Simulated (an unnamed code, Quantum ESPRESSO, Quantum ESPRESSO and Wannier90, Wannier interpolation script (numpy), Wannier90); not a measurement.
**BaZn: intrinsic spin Hall effect**

Aim: the intrinsic spin Hall conductivity of BaZn and its change with filling.

Program: Quantum ESPRESSO and Wannier90. Level of theory: PBEsol, plane waves, spinors with spin–orbit coupling; Wannier interpolation. Results are calculated unless marked as measured.

## 1. The structure

It takes space group Pm-3m (No. 221, cubic). The conventional cell has a = 4.079 Å, b = 4.079 Å, c = 4.079 Å, α = 90.00°, β = 90.00°, γ = 90.00°. Nearest to Ba lie 8 Zn at 3.53 Å. Nearest to Zn lie 8 Ba at 3.53 Å. Farther neighbours are not listed.

Structure file:

```cif
data_structure
_symmetry_space_group_name_H-M 'Pm-3m'
_symmetry_Int_Tables_number 221
_cell_length_a 4.0785
_cell_length_b 4.0785
_cell_length_c 4.0785
_cell_angle_alpha 90.000
_cell_angle_beta 90.000
_cell_angle_gamma 90.000
_cell_volume 67.84
loop_
_atom_site_label
_atom_site_type_symbol
_atom_site_symmetry_multiplicity
_atom_site_Wyckoff_symbol
_atom_site_fract_x
_atom_site_fract_y
_atom_site_fract_z
_atom_site_occupancy
Ba1 Ba 1 a 0.00000 0.00000 0.00000 1
Zn1 Zn 1 b 0.50000 0.50000 0.50000 1
```

The cell is taken from the Materials Project. The cell comes from a database of computed structures and need not be a phase that has been made.

## 2. Self-consistent run

A spin Hall current needs spin–orbit coupling here, so the states are spinors from the start. The run fixes the density and the energy scale for the windows of the Wannier step.

File scf.in:

```
&control
  calculation = 'scf', prefix = 'w', outdir = './tmp', pseudo_dir = './pseudo'
/
&system
  ibrav = 0, nat = 2, ntyp = 2
  ecutwfc = 85
  occupations = 'smearing', smearing = 'fd', degauss = 0.003675
  nbnd = 55
  noncolin = .true., lspinorb = .true.
/
&electrons
  conv_thr = 1e-09, mixing_beta = 0.4, mixing_mode = 'plain', electron_maxstep = 100
/
CELL_PARAMETERS angstrom
 4.07851334 0.00000000 0.00000000
 0.00000000 4.07851334 0.00000000
 0.00000000 0.00000000 4.07851334
ATOMIC_SPECIES
 Ba 1.0 Ba.upf
 Zn 1.0 Zn.upf
ATOMIC_POSITIONS crystal
 Ba 0.00000000 0.00000000 0.00000000
 Zn 0.50000000 0.50000000 0.50000000
K_POINTS automatic
 4 4 4 0 0 0
```

The run is started by

```bash
$ OMP_NUM_THREADS=1 mpirun -n 2 pw.x -nk 2 -in scf.in > scf.out
```

Output:

```text
[excerpt: banner, timings and solver notes left out]
Program PWSCF v.7.5 starts
     bravais-lattice index     =            0
     lattice parameter (alat)  =       7.7073  a.u.
     unit-cell volume          =     457.8279 (a.u.)^3
     number of atoms/cell      =            2
     number of atomic types    =            2
     number of electrons       =        30.00
     number of Kohn-Sham states=           55
     kinetic-energy cutoff     =      85.0000  Ry
     charge density cutoff     =     340.0000  Ry
     scf convergence threshold =      1.0E-09
     mixing beta               =       0.4000
     number of iterations used =            8  plain     mixing
     Exchange-correlation= PBESOL
                           (   1   4  10   8   0   0   0)
     Non magnetic calculation with spin-orbit
     celldm(1)=   7.707273  celldm(2)=   0.000000  celldm(3)=   0.000000
     celldm(4)=   0.000000  celldm(5)=   0.000000  celldm(6)=   0.000000
     crystal axes: (cart. coord. in units of alat)
               a(1) = (   1.000000   0.000000   0.000000 )
               a(2) = (   0.000000   1.000000   0.000000 )
               a(3) = (   0.000000   0.000000   1.000000 )
     reciprocal axes: (cart. coord. in units 2 pi/alat)
               b(1) = (  1.000000  0.000000  0.000000 )
               b(2) = (  0.000000  1.000000  0.000000 )
               b(3) = (  0.000000  0.000000  1.000000 )
     PseudoPot. # 1 for Ba read from file:
     ./pseudo/Ba.upf
     Pseudo is Norm-conserving + core correction, Zval = 10.0
     Generated using ONCVPSP code by D. R. Hamann
     PseudoPot. # 2 for Zn read from file:
     ./pseudo/Zn.upf
     Pseudo is Norm-conserving + core correction, Zval = 20.0
     Generated using ONCVPSP code by D. R. Hamann
     atomic species   valence    mass     pseudopotential
     Ba               10.00     1.00000     Ba( 1.00)
     Zn               20.00     1.00000     Zn( 1.00)
     48 Sym. Ops., with inversion, found
   Cartesian axes
     site n.     atom                  positions (alat units)
         1        Ba     tau(   1) = (   0.0000000   0.0000000   0.0000000  )
         2        Zn     tau(   2) = (   0.5000000   0.5000000   0.5000000  )
     number of k points=    10  Fermi-Dirac smearing, width (Ry)=  0.0037
                       cart. coord. in units 2pi/alat
        k(    1) = (   0.0000000   0.0000000   0.0000000), wk =   0.0156250
        k(    2) = (   0.0000000   0.0000000   0.2500000), wk =   0.0937500
[... cut ...]
   -19.5249 -19.5249  -6.2904  -6.2904  -4.4038  -4.4038  -4.1715  -4.1715
     1.4903   1.4903   1.5157   1.5157   1.8351   1.8351   1.8567   1.8567
     1.8835   1.8835   5.2667   5.2667   8.0559   8.0559   8.4498   8.4498
    11.1381  11.1381  11.2679  11.2679  11.5264  11.5264  12.7295  12.7295
    15.2743  15.2743  17.0214  17.0214  17.1445  17.1445  17.4845  17.4845
    18.1952  18.1952  19.1499  19.1499  22.1000  22.1000  22.2570
          k = 0.2500-0.5000-0.5000 (  6032 PWs)   bands (ev):
  -117.0559-117.0559 -73.4487 -73.4487 -70.3793 -70.3793 -70.3793 -70.3793
   -19.5037 -19.5037  -6.3380  -6.3380  -4.4705  -4.4705  -4.2339  -4.2339
     1.5046   1.5046   1.5146   1.5146   1.8342   1.8342   1.8667   1.8667
     1.8957   1.8957   5.3876   5.3876   8.1207   8.1207   8.1731   8.1731
     9.8580   9.8580  11.1335  11.1335  13.1701  13.1701  13.4521  13.4521
    15.2942  15.2942  16.5912  16.5912  16.9510  16.9510  17.8310  17.8310
    17.9632  17.9632  21.6143  21.6143  21.6422  21.6422  22.7771
          k =-0.5000-0.5000-0.5000 (  6008 PWs)   bands (ev):
  -117.0559-117.0559 -73.4487 -73.4487 -70.3793 -70.3793 -70.3793 -70.3793
   -19.4828 -19.4828  -6.3784  -6.3784  -4.4207  -4.4207  -4.4207  -4.4207
     1.5328   1.5328   1.5328   1.5328   1.8495   1.8495   1.9050   1.9050
     1.9050   1.9050   6.7313   6.7313   7.3767   7.3767   7.3964   7.3964
     7.3964   7.3964  13.9299  13.9299  14.6431  14.6431  14.6431  14.6431
    15.3930  15.3930  15.3930  15.3930  17.9502  17.9502  17.9502  17.9502
    17.9781  17.9781  18.7211  18.7211  23.7199  23.7246  23.7266
     the Fermi energy is     8.5106 ev
!    total energy              =    -474.01499071 Ry
     estimated scf accuracy    <          1.4E-10 Ry
     smearing contrib. (-TS)   =      -0.00177271 Ry
     internal energy E=F+TS    =    -474.01321800 Ry
     The total energy is F=E-TS. E is the sum of the following terms:
     one-electron contribution =    -391.37582554 Ry
     hartree contribution      =     200.68788422 Ry
     xc contribution           =     -57.63934590 Ry
     ewald contribution        =    -225.68593078 Ry
     convergence has been achieved in  10 iterations
     XML data file, charge density, pseudopotentials, collected wavefunctions
     Called by init_run:
     Called by electrons:
     Called by c_bands:
     Called by *egterg:
     Called by h_psi:
                                        0.00s GPU  (     221 calls)
     General routines
     Parallel routines
=------------------------------------------------------------------------------=
   JOB DONE.
=------------------------------------------------------------------------------=
=------------------------------------------------------------------------------=
   JOB DONE.
=------------------------------------------------------------------------------=
```

Wall time 48 s (2 MPI ranks of Arm Neoverse V2, shared host); 96 s of CPU time.

Numbers from this step:

- Fermi energy: 8.511 eV

The run, held to time reversal, converged; its Fermi energy lies at 8.51 eV on this program's zero.

## 3. Reference path

A path that lies mostly off the mesh serves as the test of the interpolation.

File bands.in:

```
&control
  calculation = 'bands', prefix = 'w', outdir = './tmp', pseudo_dir = './pseudo', verbosity = 'low'
/
&system
  ibrav = 0, nat = 2, ntyp = 2
  ecutwfc = 85
  occupations = 'smearing', smearing = 'fd', degauss = 0.003675
  nbnd = 55
  noncolin = .true., lspinorb = .true.
/
&electrons
  conv_thr = 1e-09, mixing_beta = 0.4, mixing_mode = 'plain', electron_maxstep = 100, diago_full_acc = .true.
/
CELL_PARAMETERS angstrom
 4.07851334 0.00000000 0.00000000
 0.00000000 4.07851334 0.00000000
 0.00000000 0.00000000 4.07851334
ATOMIC_SPECIES
 Ba 1.0 Ba.upf
 Zn 1.0 Zn.upf
ATOMIC_POSITIONS crystal
 Ba 0.00000000 0.00000000 0.00000000
 Zn 0.50000000 0.50000000 0.50000000
K_POINTS crystal_b
6
 0.00000000 0.00000000 0.00000000 10
 0.00000000 0.50000000 0.00000000 10
 0.50000000 0.50000000 0.00000000 10
 0.00000000 0.00000000 0.00000000 10
 0.50000000 0.50000000 0.50000000 10
 0.00000000 0.50000000 0.00000000 10
```

The run is started by

```bash
$ OMP_NUM_THREADS=1 mpirun -n 2 pw.x -nk 2 -in bands.in > bands.out
```

Output:

```text
[excerpt: banner, timings and solver notes left out]
[banner, memory and clock lines left out]
     bravais-lattice index     =            0
     lattice parameter (alat)  =       7.7073  a.u.
     unit-cell volume          =     457.8279 (a.u.)^3
     number of atoms/cell      =            2
     number of atomic types    =            2
     number of electrons       =        30.00
     number of Kohn-Sham states=           55
     kinetic-energy cutoff     =      85.0000  Ry
     charge density cutoff     =     340.0000  Ry
     Exchange-correlation= PBESOL
[...]
-117.0556-117.0556 -73.4484 -73.4484 -70.3791 -70.3791 -70.3791 -70.3791
   -19.5671 -19.5671  -6.2203  -6.2203  -4.3597  -4.3597  -3.8799  -3.8799
     1.4896   1.4896   1.5183   1.5183   1.8371   1.8371   1.8680   1.8680
     1.8731   1.8731   5.3278   5.3278   6.7164   6.7164   9.7283   9.7283
    10.2380  10.2380  10.3100  10.3100  13.8633  13.8633  14.3779  14.3779
    14.8825  14.8825  15.9600  15.9600  17.3055  17.3055  17.3332  17.3332
    17.4860  17.4860  17.4882  17.4882  18.9015  18.9015  21.1099
     XML data file, pseudopotentials, collected wavefunctions
                                        0.00s GPU  (    1065 calls)
                                        0.00s GPU  (    1065 calls)
```

Elapsed: 2.7 min, on 2 MPI ranks.

## 4. Non-self-consistent run

This interface needs every point of a uniform mesh, without symmetry, and many empty states for the outer window.

File nscf.in:

```
&control
  calculation = 'nscf', prefix = 'w', outdir = './tmp', pseudo_dir = './pseudo', verbosity = 'low'
/
&system
  ibrav = 0, nat = 2, ntyp = 2
  ecutwfc = 85
  occupations = 'smearing', smearing = 'fd', degauss = 0.003675
  nbnd = 90
  noncolin = .true., lspinorb = .true.
  nosym = .true., noinv = .true.
/
&electrons
  conv_thr = 1e-09, mixing_beta = 0.4, mixing_mode = 'plain', electron_maxstep = 100, diago_full_acc = .true.
/
CELL_PARAMETERS angstrom
 4.07851334 0.00000000 0.00000000
 0.00000000 4.07851334 0.00000000
 0.00000000 0.00000000 4.07851334
ATOMIC_SPECIES
 Ba 1.0 Ba.upf
 Zn 1.0 Zn.upf
ATOMIC_POSITIONS crystal
 Ba 0.00000000 0.00000000 0.00000000
 Zn 0.50000000 0.50000000 0.50000000
K_POINTS crystal
64
 0.0000000000 0.0000000000 0.0000000000 0.01562500
 0.0000000000 0.0000000000 0.2500000000 0.01562500
 0.0000000000 0.0000000000 0.5000000000 0.01562500
 ... (the rest of the uniform mesh)
```

The run is started by

```bash
$ OMP_NUM_THREADS=1 mpirun -n 2 pw.x -nk 2 -in nscf.in > nscf.out
```

Output:

```text
[excerpt: banner, timings and solver notes left out]
[banner, memory and clock lines left out]
     bravais-lattice index     =            0
     lattice parameter (alat)  =       7.7073  a.u.
     unit-cell volume          =     457.8279 (a.u.)^3
     number of atoms/cell      =            2
     number of atomic types    =            2
     number of electrons       =        30.00
     number of Kohn-Sham states=           90
     kinetic-energy cutoff     =      85.0000  Ry
     charge density cutoff     =     340.0000  Ry
[...]
21.9633  21.9633  23.5225  23.5225  23.5288  23.5288  24.4633  24.4633
    25.6130  25.6130  27.0448  27.0448  27.1511  27.1511  28.3974  28.3974
    29.3121  29.3121  29.3150  29.3150  31.2096  31.2096  31.2714  31.2714
    32.1324  32.1324  32.7052  32.7052  32.7169  32.7169  33.1737  33.1737
    35.5125  35.5125
     the Fermi energy is     8.5106 ev
     (compare with:     8.5106 eV, computed in scf)
     XML data file, pseudopotentials, collected wavefunctions
                                        0.00s GPU  (    1135 calls)
                                        0.00s GPU  (    1135 calls)
```

It took 6.5 min on 2 MPI ranks; 13 min of CPU time.

## 5. Overlaps, projections and spin matrices

Overlaps between neighbouring points give spreads and the position operator; the spin matrices serve the spin current.

File pw2wan.in:

```
&inputpp
  outdir = './tmp', prefix = 'w', seedname = 'w'
  write_mmn = .true., write_amn = .true., write_spn = .true., spn_formatted = .true.
/
```

The run is started by

```bash
$ OMP_NUM_THREADS=1 mpirun -n 2 pw2wannier90.x -in pw2wan.in > pw2wannier90.out
```

Output:

```text
[excerpt: banner, timings and solver notes left out]
[banner, memory and clock lines left out]
     Reading nscf_save data
     ./tmp/w.save/
     IMPORTANT: XC functional enforced from input :
     Exchange-correlation= PBESOL
                           (   1   4  10   8   0   0   0)
     Any further DFT definition will be discarded
     Please, verify this is what you really want
     Reading collected, re-writing distributed wavefunctions
      Spin CASE ( non-collinear )
  Wannier mode is: standalone
  -----------------
  *** Reading nnkp
  -----------------
[...]
0.000000    0.000000    0.000000  1  1  1    1.000000
[... cut ...]
  *** Compute  A projections
  Number of local k points =       64
  AMN calculated
  ---------------
  *** Compute  M
  ---------------
  Number of local k points =       64
  MMN calculated
  ------------------
  *** Compute  Spin
  ------------------
  Number of local k points =       64
  SPIN calculated
  *** Orbital terms are not computed
  *** SHC terms are not computed
  ----------------
  *** Write bands
  ----------------
  *** Plot info is not printed
  *** Parity info is not printed
  ------------
  *** Stop pp
  ------------
     Internal routines:
     Internal routines:
```

Elapsed: 84 s, on 2 MPI ranks.

## 6. Wannier90

Wannier90 first disentangles the subspace, then fixes the gauge.

File w.win:

```
num_wann = 36
num_bands = 74
exclude_bands = 1-16
dis_win_max = 33.06
dis_froz_max = 11.51
dis_num_iter = 200
dis_conv_tol = 1e-7
dis_mix_ratio = 0.8
num_iter = 200
conv_tol = 1e-6
conv_window = 4
num_print_cycles = 50
guiding_centres = true
spinors = true
spn_formatted = true
write_u_matrices = true
begin projections
f=0.000000,0.000000,0.000000:s;p;d
f=0.500000,0.500000,0.500000:s;p;d
end projections
begin unit_cell_cart
ang
 4.07851334 0.00000000 0.00000000
 0.00000000 4.07851334 0.00000000
 0.00000000 0.00000000 4.07851334
end unit_cell_cart
begin atoms_frac
Ba 0.00000000 0.00000000 0.00000000
Zn 0.50000000 0.50000000 0.50000000
end atoms_frac
mp_grid = 4 4 4
begin kpoints
 0.0000000000 0.0000000000 0.0000000000
 0.0000000000 0.0000000000 0.2500000000
 0.0000000000 0.0000000000 0.5000000000
 ... (the rest of the uniform mesh)
end kpoints
```

The run is started by

```bash
$ OMP_NUM_THREADS=1 mpirun -n 2 wannier90.x w > wannier90.out
```

Output:

```text
[excerpt: banners, tables of k-points and intermediate centres left out]
                                    SYSTEM
                                    ------
                              Lattice Vectors (Ang)
                    a_1     4.078513   0.000000   0.000000
                    a_2     0.000000   4.078513   0.000000
                    a_3     0.000000   0.000000   4.078513
                   Unit Cell Volume:      67.84310  (Ang^3)
                        Reciprocal-Space Vectors (Ang^-1)
                    b_1     1.540558   0.000000   0.000000
                    b_2     0.000000   1.540558   0.000000
                    b_3     0.000000   0.000000   1.540558
 *----------------------------------------------------------------------------*
 |   Site       Fractional Coordinate          Cartesian Coordinate (Ang)     |
 +----------------------------------------------------------------------------+
 | ba   1   0.00000   0.00000   0.00000   |    0.00000   0.00000   0.00000    |
 | zn   1   0.50000   0.50000   0.50000   |    2.03926   2.03926   2.03926    |
 *----------------------------------------------------------------------------*
                                ------------
                                K-POINT GRID
                                ------------
             Grid size =  4 x  4 x  4      Total points =   64
 *---------------------------------- MAIN ------------------------------------*
 |  Number of Wannier Functions               :                36             |
 |  Number of Objective Wannier Functions     :                36             |
 |  Number of input Bloch states              :                74             |
[... cut ...]
  WF centre and spread    4  (  0.001112,  0.000674, -1.092244 )     2.36580888
  WF centre and spread    5  (  1.091746, -0.024633, -0.002217 )     2.37397140
  WF centre and spread    6  ( -1.092255, -0.012903, -0.001769 )     2.36664967
  WF centre and spread    7  (  0.010677,  1.092038, -0.000099 )     2.36655336
  WF centre and spread    8  (  0.015953, -1.091151, -0.000439 )     2.37228942
  WF centre and spread    9  (  0.000871,  0.001498, -1.090303 )     2.36736665
  WF centre and spread   10  ( -0.002047, -0.001420,  1.089815 )     2.37040584
  WF centre and spread   11  ( -0.003937,  0.000001, -0.000181 )     2.44124973
  WF centre and spread   12  (  0.000876,  0.000018,  0.000708 )     2.44130356
  WF centre and spread   13  ( -0.000057, -0.001685,  0.000877 )     2.44134917
  WF centre and spread   14  (  0.000051,  0.000173, -0.000372 )     2.44141699
  WF centre and spread   15  ( -1.089560,  0.011477,  0.002440 )     2.36167933
  WF centre and spread   16  ( -0.012870,  1.090396,  0.001558 )     2.36445013
  WF centre and spread   17  (  0.011754,  0.010098,  0.000051 )     2.44150187
  WF centre and spread   18  ( -0.002024, -0.002875,  0.000058 )     2.44125471
  WF centre and spread   19  (  1.768110,  2.639980,  1.929998 )     1.35936293
  WF centre and spread   20  (  2.267594,  2.624981,  2.302413 )     1.40715324
  WF centre and spread   21  (  2.007186,  2.051574,  2.693898 )     1.33083954
  WF centre and spread   22  (  2.123478,  2.112259,  1.366424 )     1.41811040
  WF centre and spread   23  (  2.712480,  2.090562,  1.981466 )     1.39651471
  WF centre and spread   24  (  1.360231,  2.068163,  2.097487 )     1.40541650
  WF centre and spread   25  (  1.858218,  1.395658,  1.953265 )     1.34377340
  WF centre and spread   26  (  2.199132,  1.383868,  2.181390 )     1.37860024
  WF centre and spread   27  (  2.040848,  2.033203,  1.591767 )     1.00253472
  WF centre and spread   28  (  2.031511,  2.035056,  2.310214 )     0.76284420
  WF centre and spread   29  (  2.046941,  2.039678,  2.063433 )     0.37989715
  WF centre and spread   30  (  2.013498,  2.040511,  2.012415 )     0.39207895
  WF centre and spread   31  (  2.038740,  2.037347,  2.073531 )     0.38964545
  WF centre and spread   32  (  2.039810,  2.015420,  1.979404 )     0.44082528
  WF centre and spread   33  (  1.789106,  2.041674,  2.035764 )     0.74226883
  WF centre and spread   34  (  2.320096,  2.037748,  2.049443 )     0.79247752
  WF centre and spread   35  (  2.105213,  2.021830,  2.038682 )     0.45203996
  WF centre and spread   36  (  1.984716,  2.032909,  2.040792 )     0.42310962
  Sum of centres and spreads ( 36.707429, 36.701041, 36.701257 )    59.88125805
         Spreads (Ang^2)       Omega I      =    47.663143485
        ================       Omega D      =     0.003869374
                               Omega OD     =    12.214245191
    Final Spread (Ang^2)       Omega Total  =    59.881258050
 Writing checkpoint file w.chk... done
 *---------------------------------------------------------------------------*
 |                               PLOTTING                                    |
 *---------------------------------------------------------------------------*
 *===========================================================================*
 *===========================================================================*
 All done: wannier90 exiting
```

Numbers from this step:

| Quantity | Value |
| --- | --- |
| gauge-invariant spread | 47.66 Å² |
| diagonal spread | 0.003869 Å² |
| off-diagonal spread | 12.21 Å² |
| total spread | 59.88 Å² |

(Part 1 of 3 ends here.)

[Logs and program files are shortened in this print: banners, set-up blocks, solver, clock and traceback lines can be left out without a mark of their own.]

[Logs are printed without paths, hosts, clocks, repeated set-up lines and the standing remarks that a program may print on its own settings, such as how far it seeks lower states.]

[Hosts, paths, dates, database ids (printed as entryN), source tags and the programs' standing remarks are cut or masked in the printed files.]

[Where a cell is said to come from a database of computed structures, the database is the Materials Project.]

[Lattice constants of own cells that a recipe calls measured were typed without a cited source.]
